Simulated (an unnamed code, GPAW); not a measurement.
**Optical response of a layer of CdBr2 (model structure)**

Aim: how much light one layer of CdBr2 (model structure) absorbs, and at which energies. The structure is a model built here, which may or may not match a known phase. The cell is first relaxed with the unnamed code.

Method: DFT, revPBE, plane-wave PAW (GPAW data sets), scalar-relativistic, RPA, optical limit, in GPAW 26.7.0.

## Step 1: Starting point

The cell holds 3 atoms: 1 Cd and 2 Br. Cell: a = 3.998 Å, b = 3.998 Å, c = 30.090 Å, α = 90.0°, β = 90.0°, γ = 60.0°. All I replaced by Br in a single layer of CdI2. Vacuum lies along c. The height across the vacuum is the one that the program set for its solve, not the one typed.

## Step 2: Relaxation

Spectra hang on bond lengths, so the cell is first brought to its minimum.

This step: DFT, revPBE, plane-wave PAW, default files, scalar-relativistic, relaxation (unnamed code).

File input.yaml:

```yaml
crystal:
  lattice:
    - [3.9982879413, 0.0, 0.0]
    - [1.9991439707, 3.4626189288, 0.0]
    - [0.0, 0.0, 19.42214369]
  atoms:
    - { symbol: Cd, position: [0.0, 0.0, 0.5] }
    - { symbol: Br, position: [0.6666666667, 0.6666666667, 0.41904076] }
    - { symbol: Br, position: [0.3333333333, 0.3333333333, 0.58095924] }
  periodic: [true, true, false]
kpoints:
  mp_grid: { grid: [7, 7, 1] }
scf:
  occupations: { method: fermi_dirac, width: 0.05 }
hamiltonian:
  xc: revpbe
output:
  forces: true
  stress: true
relax:
  f_tol: 0.02
  max_steps: 50
  cell: {}
```

Launch:

```console
> dft run input.yaml --threads 1 --pin off --max-ram 4096MiB --backend cpu --events-out ev --progress --plain --runs-dir out
```

Numbers of over 12 decimals in the logs are rounded to 6 here.

The log of the run:

```text
Warning: crystal.periodic: the lattice vector that does not repeat stood 0.000° off the slab's normal, 19.422 Å along it as the deck builds it. The run solves the slab on a vector along the normal, 30.090 Å long, with every atom where it was (on the deck's vector they left 16.28 Å outside them, and the widest stretch free of ions among them is 1.57 Å). A fractional position that the run reports is one of the run's ce [...]
crystal.periodic: the lattice vector that does not repeat stood 0.000° off the slab's normal, 19.422 Å along it as the deck builds it. The run solves the slab on a vector along the normal, 30.090 Å long, with every atom where it was (on the deck's vector they left 16.28 Å outside them, and the widest stretch free of ions among them is 1.57 Å). A fractional position that the run reports is one of the run's cell, which [...]
Engine: dft, aarch64-unknown-linux-gnu
Pseudopotentials: kind: paw
Pseudopotential: Cd, paw, valence charge 20, recommended cutoff 420 eV (normal), Cd.paw
Pseudopotential: Br, paw, valence charge 7, recommended cutoff 420 eV (normal), Br.paw
Functional definition: revPBE
  parameter kappa = 1.245
  parameter beta = 0.066725
  exchange = pbe_x(kappa = kappa, mu = beta*pi^2/3)
  correlation = pbe_c(beta = beta)
Crystal: 3 atoms, lattice volume = 416.577 Å³
Basis set: ecut = 420 eV, 8213 PW (Γ), exchange–correlation on 54×54×432 points (8 copies of the dense FFT grid, shifted against one another)
Bands: 21, of which v1, the nominal top of the filled ones, is band 17 counted from 1 (16 counted from 0)
Symmetry: 12 space group operations
Space group: P-3m1 (ITA 164), of the structure as read, at distance tolerance 7.5e-5 Å
k-points: 8 of 49
Non-local potential: Cd, projectors of the file, l = 0: 3, l = 1: 2, l = 2: 2, l = 3: 1
Non-local potential: Br, projectors of the file, l = 0: 2, l = 1: 2, l = 2: 2
PAW form: soft (Blöchl's): semilocal exchange-correlation on the pseudo side does not see the compensation charge
PAW frozen core: Cd, regenerated for the run's functional, and the local potential with it (the file was generated under x = pbe(κ = 0.804, μ = 0.219515), c = pbe(β = 0.066725))
PAW frozen core: Br, regenerated for the run's functional, and the local potential with it (the file was generated under x = pbe(κ = 0.804, μ = 0.219515), c = pbe(β = 0.066725))
PAW one-centre angular grid: Cd, 590 points (default); XC on 64 Gauss nodes
PAW one-centre angular grid: Br, 110 points (default); XC on 64 Gauss nodes
Initial density: superposition of atomic densities (neutral atoms: chi_scale 0, normalization atom), corrected by the library's trained network
Initial wavefunctions: pseudopotential atomic-orbital guess
Functional: x = revpbe(κ = 1.245, μ = 0.219515), c = pbe(β = 0.066725)
SCF iter   1: F=—  HF=-13838.340767 eV  |F-HF|=—  |Δ(HF+E_count)|=         —  Δρ=8.82e-4  dr2=3.10e-3  ethr=1.77e-3  ⟨swp⟩=15.5  Hψ=1408  notcnv=0
preconditioner: auto → none  [insulator: Δε(μ)=3.442 eV  Ē_g=11.886 eV  σ=0.050 eV  W_gap=1.00  n_scr=16 (ndim 8)  ℏωp=9.3 eV  f_vac=0.773  D(μ)=0.00/eV (n_scr^D=0)  ε∞_Penn≈1.6]
SCF iter   2: F=—  HF=-13838.342755 eV  |F-HF|=—  |Δ(HF+E_count)|=   1.99e-3  Δρ=3.70e-4  dr2=6.42e-4  ethr=9.11e-6  ⟨swp⟩=3.6  Hψ=532  notcnv=0
SCF iter   3: F=—  HF=-13838.342779 eV  |F-HF|=—  |Δ(HF+E_count)|=   2.41e-5  Δρ=1.93e-4  dr2=1.04e-4  ethr=1.89e-6  ⟨swp⟩=3.1  Hψ=309  notcnv=0
SCF iter   4: F=—  HF=-13838.342933 eV  |F-HF|=—  |Δ(HF+E_count)|=   1.54e-4  Δρ=9.52e-5  dr2=3.10e-5  ethr=3.05e-7  ⟨swp⟩=3.1  Hψ=400  notcnv=0
SCF iter   5: F=—  HF=-13838.343046 eV  |F-HF|=—  |Δ(HF+E_count)|=   1.13e-4  Δρ=1.65e-5  dr2=1.49e-6  ethr=9.12e-8  ⟨swp⟩=2.6  Hψ=322  notcnv=0
SCF iter   6: F=—  HF=-13838.343046 eV  |F-HF|=—  |Δ(HF+E_count)|=   2.08e-7  Δρ=5.56e-6  dr2=1.11e-7  ethr=4.40e-9  ⟨swp⟩=2.9  Hψ=330  notcnv=0
SCF iter   7: F=-13838.343046 eV  HF=-13838.343046 eV  |F-HF|=6.73e-9  |Δ(HF+E_count)|=   6.93e-8  Δρ=1.17e-6  dr2=4.47e-9  ethr=2.94e-10  ⟨swp⟩=6.9  Hψ=768  notcnv=0
SCF 1 converged in 7 iterations: F = -13838.343046 eV  dr2 = 4.47e-9
  greatest PAW one-centre occupation: 1.000 electrons in one spin orbital (limit 2), on the Cd atom at site 0 (counted from 0), in its partial waves of l = 0
relax step   1: F+E_penalty+E_count = -13838.34304615 eV  Δ(F+E_penalty+E_count) = +0.000e0 eV  max|allowed force component| = 2.953e-1 eV/Å  Δτ_max = 0.0000 Å  P = +1.837 N/m  Ω = 416.577 Å³  fix = [c, alpha, beta]  reactions: c +0.000 N/m  (7 SCF iters, dr2 threshold 1.00e-7 eV, accepted)
Crystal: 3 atoms, lattice volume = 427.566 Å³
Basis set: ecut = 420 eV, 8357 PW (Γ), exchange–correlation on 54×54×432 points (8 copies of the dense FFT grid, shifted against one another)
Initial density: handed on by an earlier stage of this run
Initial wavefunctions: those handed on with the density
iter 1 solved again at ethr=2.15e-5 eV; its pass at ethr=3.10e-3 eV (dr2=7.29e-3 eV) is discarded
SCF iter   1: F=—  HF=-13838.373770 eV  |F-HF|=—  |Δ(HF+E_count)|=         —  Δρ=8.48e-4  dr2=7.30e-3  ethr=2.15e-5  ⟨swp⟩=2.2  Hψ=1214  notcnv=0
preconditioner: auto → none  [insulator: Δε(μ)=3.215 eV  Ē_g=11.603 eV  σ=0.050 eV  W_gap=1.00  n_scr=16 (ndim 8)  ℏωp=9.2 eV  f_vac=0.770  D(μ)=0.00/eV (n_scr^D=0)  ε∞_Penn≈1.6]
SCF iter   2: F=—  HF=-13838.372626 eV  |F-HF|=—  |Δ(HF+E_count)|=   1.14e-3  Δρ=4.56e-4  dr2=2.01e-3  ethr=2.15e-5  ⟨swp⟩=2.5  Hψ=262  notcnv=0
SCF iter   3: F=—  HF=-13838.372212 eV  |F-HF|=—  |Δ(HF+E_count)|=   4.14e-4  Δρ=2.39e-4  dr2=1.82e-4  ethr=5.92e-6  ⟨swp⟩=2.1  Hψ=221  notcnv=0
SCF iter   4: F=—  HF=-13838.372382 eV  |F-HF|=—  |Δ(HF+E_count)|=   1.69e-4  Δρ=6.80e-5  dr2=1.32e-5  ethr=5.34e-7  ⟨swp⟩=2.1  Hψ=273  notcnv=0
SCF iter   5: F=—  HF=-13838.372388 eV  |F-HF|=—  |Δ(HF+E_count)|=   6.88e-6  Δρ=2.41e-5  dr2=2.16e-6  ethr=3.89e-8  ⟨swp⟩=3.1  Hψ=350  notcnv=0
SCF iter   6: F=-13838.372389 eV  HF=-13838.372389 eV  |F-HF|=6.32e-8  |Δ(HF+E_count)|=   8.34e-7  Δρ=3.17e-6  dr2=4.74e-8  ethr=8.82e-10  ⟨swp⟩=4.9  Hψ=893  notcnv=0
SCF 2 converged in 6 iterations: F = -13838.372389 eV  dr2 = 4.74e-8
relax step   2: F+E_penalty+E_count = -13838.37238933 eV  Δ(F+E_penalty+E_count) = -2.934e-2 eV  max|allowed force component| = 1.864e-1 eV/Å  Δτ_max = 0.0703 Å  P = +0.287 N/m  Ω = 427.566 Å³  energy of the carried Pulay correction = -3.706e-4 eV  fix = [c, alpha, beta]  reactions: c +0.000 N/m  (6 SCF iters, dr2 threshold 3.00e-7 eV, accepted)
Crystal: 3 atoms, lattice volume = 435.378 Å³
Basis set: ecut = 420 eV, 8429 PW (Γ), exchange–correlation on 54×54×432 points (8 copies of the dense FFT grid, shifted against one another)
iter 1 solved again at ethr=6.19e-6 eV; its pass at ethr=3.10e-3 eV (dr2=2.10e-3 eV) is discarded
SCF iter   1: F=—  HF=-13838.387788 eV  |F-HF|=—  |Δ(HF+E_count)|=         —  Δρ=6.09e-4  dr2=2.95e-3  ethr=6.19e-6  ⟨swp⟩=4.0  Hψ=1243  notcnv=0
eigensolver tolerance schedule calibrated: the retry pair's looser diagonalisation under-reported the residual by θ = 0.29 (0.11/decade); ethr = c·dr2/N_el runs at the constant in force after the calibration composes with the one it found (an armed cap, an earlier calibration), c = 8.9e-2
preconditioner: auto → Resta (q_TF=auto, 1.784 Å⁻¹)  ε∞=1.6  [insulator: Δε(μ)=3.227 eV  Ē_g=11.664 eV  σ=0.050 eV  W_gap=1.00  n_scr=22 (ndim 8)  ℏωp=9.1 eV  f_vac=0.774  D(μ)=0.00/eV (n_scr^D=0)  ε∞_Penn≈1.6  vacuum switching on, ρ_ref=9.9e-3 e/Å³]
SCF iter   2: F=—  HF=-13838.387136 eV  |F-HF|=—  |Δ(HF+E_count)|=   6.51e-4  Δρ=2.84e-4  dr2=3.61e-4  ethr=6.19e-6  ⟨swp⟩=2.0  Hψ=218  notcnv=0
SCF iter   3: F=—  HF=-13838.387097 eV  |F-HF|=—  |Δ(HF+E_count)|=   3.90e-5  Δρ=1.09e-4  dr2=6.51e-5  ethr=9.47e-7  ⟨swp⟩=2.2  Hψ=275  notcnv=0
SCF iter   4: F=—  HF=-13838.387197 eV  |F-HF|=—  |Δ(HF+E_count)|=   9.98e-5  Δρ=2.91e-5  dr2=2.88e-6  ethr=1.70e-7  ⟨swp⟩=3.8  Hψ=354  notcnv=0
SCF iter   5: F=—  HF=-13838.387198 eV  |F-HF|=—  |Δ(HF+E_count)|=   1.27e-6  Δρ=1.01e-5  dr2=3.32e-7  ethr=7.86e-10  ⟨swp⟩=7.0  Hψ=802  notcnv=0
SCF iter   6: F=-13838.387199 eV  HF=-13838.387199 eV  |F-HF|=7.17e-9  |Δ(HF+E_count)|=   9.13e-8  Δρ=1.47e-6  dr2=8.95e-9  ethr=7.86e-10  ⟨swp⟩=5.0  Hψ=605  notcnv=0
SCF 3 converged in 6 iterations: F = -13838.387199 eV  dr2 = 8.95e-9
relax step   3: F+E_penalty+E_count = -13838.38719853 eV  Δ(F+E_penalty+E_count) = -1.481e-2 eV  max|allowed force component| = 4.866e-2 eV/Å  Δτ_max = 0.0459 Å  P = +0.244 N/m  Ω = 435.378 Å³  energy of the carried Pulay correction = -6.246e-4 eV  fix = [c, alpha, beta]  reactions: c +0.000 N/m  (6 SCF iters, dr2 threshold 3.00e-7 eV, accepted)
[...]
relax step   4: F+E_penalty+E_count = -13838.39055987 eV  Δ(F+E_penalty+E_count) = -3.361e-3 eV  max|allowed force component| = 6.223e-3 eV/Å  Δτ_max = 0.0283 Å  P = +0.058 N/m  Ω = 443.151 Å³  energy of the carried Pulay correction = -8.699e-4 eV  fix = [c, alpha, beta]  reactions: c +0.000 N/m  (5 SCF iters, dr2 threshold 1.48e-7 eV, accepted)
[...]
relax step   5: F+E_penalty+E_count = -13838.39058985 eV  Δ(F+E_penalty+E_count) = -2.998e-5 eV  max|allowed force component| = 1.326e-3 eV/Å  Δτ_max = 0.0008 Å  P = +0.001 N/m  Ω = 444.279 Å³  energy of the carried Pulay correction = -9.049e-4 eV  fix = [c, alpha, beta]  reactions: c +0.000 N/m  (4 SCF iters, dr2 threshold 4.82e-9 eV, accepted)
Basis set: ecut = 420 eV, 8609 PW (Γ), exchange–correlation on 60×60×432 points (8 copies of the dense FFT grid, shifted against one another)
Initial wavefunctions: pseudopotential atomic-orbital guess (no wavefunctions were taken with the density)
iter 1 solved again at ethr=1.75e-6 eV; its pass at ethr=3.10e-3 eV (dr2=5.94e-4 eV) is discarded
SCF iter   1: F=—  HF=-13838.391238 eV  |F-HF|=—  |Δ(HF+E_count)|=         —  Δρ=4.54e-5  dr2=1.60e-6  ethr=1.75e-6  ⟨swp⟩=4.1  Hψ=2011  notcnv=0
eigensolver tolerance schedule: the retry pair's looser diagonalisation over-reported the residual by 369.29 of it (diagonalisation noise at 0.26 of the residual, at the tolerance the schedule requests for it); recorded, not acted on — ethr = c·dr2/N_el stays at c = 1.0e-1
preconditioner: auto → Resta (q_TF=auto, 1.778 Å⁻¹)  ε∞=1.6  [insulator: Δε(μ)=3.236 eV  Ē_g=11.648 eV  σ=0.050 eV  W_gap=1.00  n_scr=34 (ndim 8)  ℏωp=9.0 eV  f_vac=0.776  D(μ)=0.00/eV (n_scr^D=0)  ε∞_Penn≈1.6  vacuum switching on, ρ_ref=9.8e-3 e/Å³]
SCF iter   2: F=—  HF=-13838.391340 eV  |F-HF|=—  |Δ(HF+E_count)|=   1.02e-4  Δρ=2.04e-5  dr2=3.98e-7  ethr=4.72e-9  ⟨swp⟩=4.0  Hψ=469  notcnv=0
SCF iter   3: F=—  HF=-13838.391343 eV  |F-HF|=—  |Δ(HF+E_count)|=   3.22e-6  Δρ=6.20e-6  dr2=4.28e-8  ethr=1.17e-9  ⟨swp⟩=2.5  Hψ=276  notcnv=0
SCF iter   4: F=—  HF=-13838.391343 eV  |F-HF|=—  |Δ(HF+E_count)|=   4.72e-7  Δρ=8.46e-7  dr2=2.12e-9  ethr=1.26e-10  ⟨swp⟩=2.5  Hψ=311  notcnv=0
SCF iter   5: F=—  HF=-13838.391343 eV  |F-HF|=—  |Δ(HF+E_count)|=   1.47e-8  Δρ=3.43e-7  dr2=1.91e-10  ethr=6.23e-12  ⟨swp⟩=3.4  Hψ=336  notcnv=0
SCF iter   6: F=-13838.391343 eV  HF=-13838.391343 eV  |F-HF|=7.62e-10  |Δ(HF+E_count)|=   4.53e-9  Δρ=9.06e-8  dr2=1.58e-11  ethr=1.00e-12  ⟨swp⟩=7.6  Hψ=1175  notcnv=0
SCF 6 converged in 6 iterations: F = -13838.391343 eV  dr2 = 1.58e-11
relax step   6: F+E_penalty+E_count = -13838.39134347 eV  Δ(F+E_penalty+E_count) = -7.536e-4 eV  max|allowed force component| = 1.417e-3 eV/Å  Δτ_max = 0.0000 Å  P = -0.005 N/m  Ω = 444.279 Å³  fix = [c, alpha, beta]  reactions: c -0.000 N/m  stress off target by 5.06e-3 N/m on what of the cell is left free  SCF on the basis re-selected at this cell (its energy is not comparable with the rows above)  (6 SCF iters)
basis re-selected at this cell: Δ(F+E_penalty+E_count) = -7.536e-4 eV, ΔP = -0.006 N/m vs the last step (what re-selecting the basis moved, of the pressure what is left beyond the Pulay correction that the steps carried, after the strain that the cell walked since its last selection, with what the two solves' SCF thresholds leave and, on support functions, any second-order correction that the steps lacked; it is no measure of the basis error at this ecutwfc). The dense FFT grid was sized anew with the basis: this SCF ran on 30×30×216 points, the steps before it on 27×27×216, so part of this shift can come from that change (see relax.cell in the input reference). [rest of the remark cut]
SCF converged after 6 iterations
Free energy (F): -13838.391343 eV
Harris-Foulkes:  -13838.391343 eV  (|F-HF|=7.62e-10)
Internal energy: -13838.391343 eV  (E = F + TS)
E sigma→0 (E₀):  -13838.391343 eV
Fermi energy:    -5.622673 eV
--- Per-component energies (eV) ---
  E_band       = -951.331916
  E_kinetic    = 769.148839
  E_local      = -48437.203499  (includes V_loc(G=0)·N_el)
  E_nonlocal   = 173.981092
  E_hartree    = 23766.992261
  E_xc         = -704.737799
  E_vxc        = -425.456497  (∫ρ·V_xc dr)
  E_paw        = -8592.369901  (= ΣΔE_a)
  E_vpaw       = -565.786159  (= ΣTr[D̂ρ^β])
  E_aug_tail   = 0.000015  (compensation charges beyond the density's cutoff)
  E_ewald      = 19185.963421
  E_core_change = -0.165772  (= ΣΔE_core)
  E_smearing   = -0.000000  (= −TS)
  E_closure    = -0.000000  (closes the sum)
  Σ components = -13838.391343   (vs F -13838.391343, Δ=0.00e0)
--- Forces (eV/Å), atoms counted from 1 ---
  atom   1  Cd    -0.00000000     0.00000000     0.00000000
  atom   2  Br    -0.00000000    -0.00000000     0.00141734
  atom   3  Br     0.00000000     0.00000000    -0.00141734
  max |Σ_I F_I| component: 9.25e-18 eV/Å
--- 2D stress c σ (N/m, compression-positive) ---
       -0.005063      -0.000000       0.000000
        0.000000      -0.005063      -0.000000
        0.000000      -0.000000      -0.000000
  P = ½ c Tr σ = -0.0051 N/m
--- Relaxed structure (5 steps of the walk, 5 accepted, 1 SCFs on fresh bases) ---
  F+E_penalty+E_count = -13838.39134347 eV   max|allowed force component| = 1.417e-3 eV/Å   (the final SCF, on the basis selected at the relaxed cell)
  cell:  # Å, volume = 444.2795 Å³
    - [4.129092, -2.9811832973143956e-11, 0]
    - [2.064546, 3.575898, 0]
    - [0, 0, 30.089608]
  atoms:
    - { symbol: Cd, position: [0, 0, 0.322738] }
    - { symbol: Br, position: [0.666667, 0.666667, 0.270637] }
    - { symbol: Br, position: [0.333333, 0.333333, 0.374839] }
```

Elapsed: 19 s, on 1 thread of Arm Neoverse V2, shared host; peak memory 0.54 GiB.

With the open boundary the program solves in a cell lengthened to 30.1 Å along the normal; volumes below are of that cell.

Relaxation path:

```
step  energy less that of the first step (eV)  largest force component (eV/Å)  volume (Å³)
   1                                   0.0000                          0.2953       416.58
   2                                  -0.0293                          0.1864       427.57
   3                                  -0.0442                          0.0487       435.38
   4                                  -0.0475                          0.0062       443.15
   5                                  -0.0475                          0.0013       444.28
  6*                                  -0.0483                          0.0014       444.28
```

Relaxation steps marked * repeat the geometry before them on a plane-wave basis chosen anew for their cell, so energy and pressure can jump there.

The run keeps the 12 symmetry operations that it works with, so distortions that break them were not tested.

```
cell as run  before  after  change
      a (Å)   3.998  4.129  +3.3 %
      b (Å)   3.998  4.129  +3.3 %
```

Final coordinates:

```
Cd Br
1.0
     4.12909    0.00000    0.00000
     2.06455    3.57590    0.00000
     0.00000    0.00000   30.08961
Cd Br
1 2
Direct
  0.00000 0.00000 0.32274
  0.66667 0.66667 0.27064
  0.33333 0.33333 0.37484
```

The relaxation ends with a largest force component of 0.0014 eV/Å.

(Part 1 of 2 ends here.)

[Machine, clock and banner lines and Python warnings are left out of the logs.]

[Logs are printed without paths, hosts, clocks, repeated set-up lines and the standing remarks that a program may print on its own settings, such as how far it seeks lower states.]

[Hosts, paths, dates, database ids (printed as entryN), source tags and the programs' standing remarks are cut or masked in the printed files.]
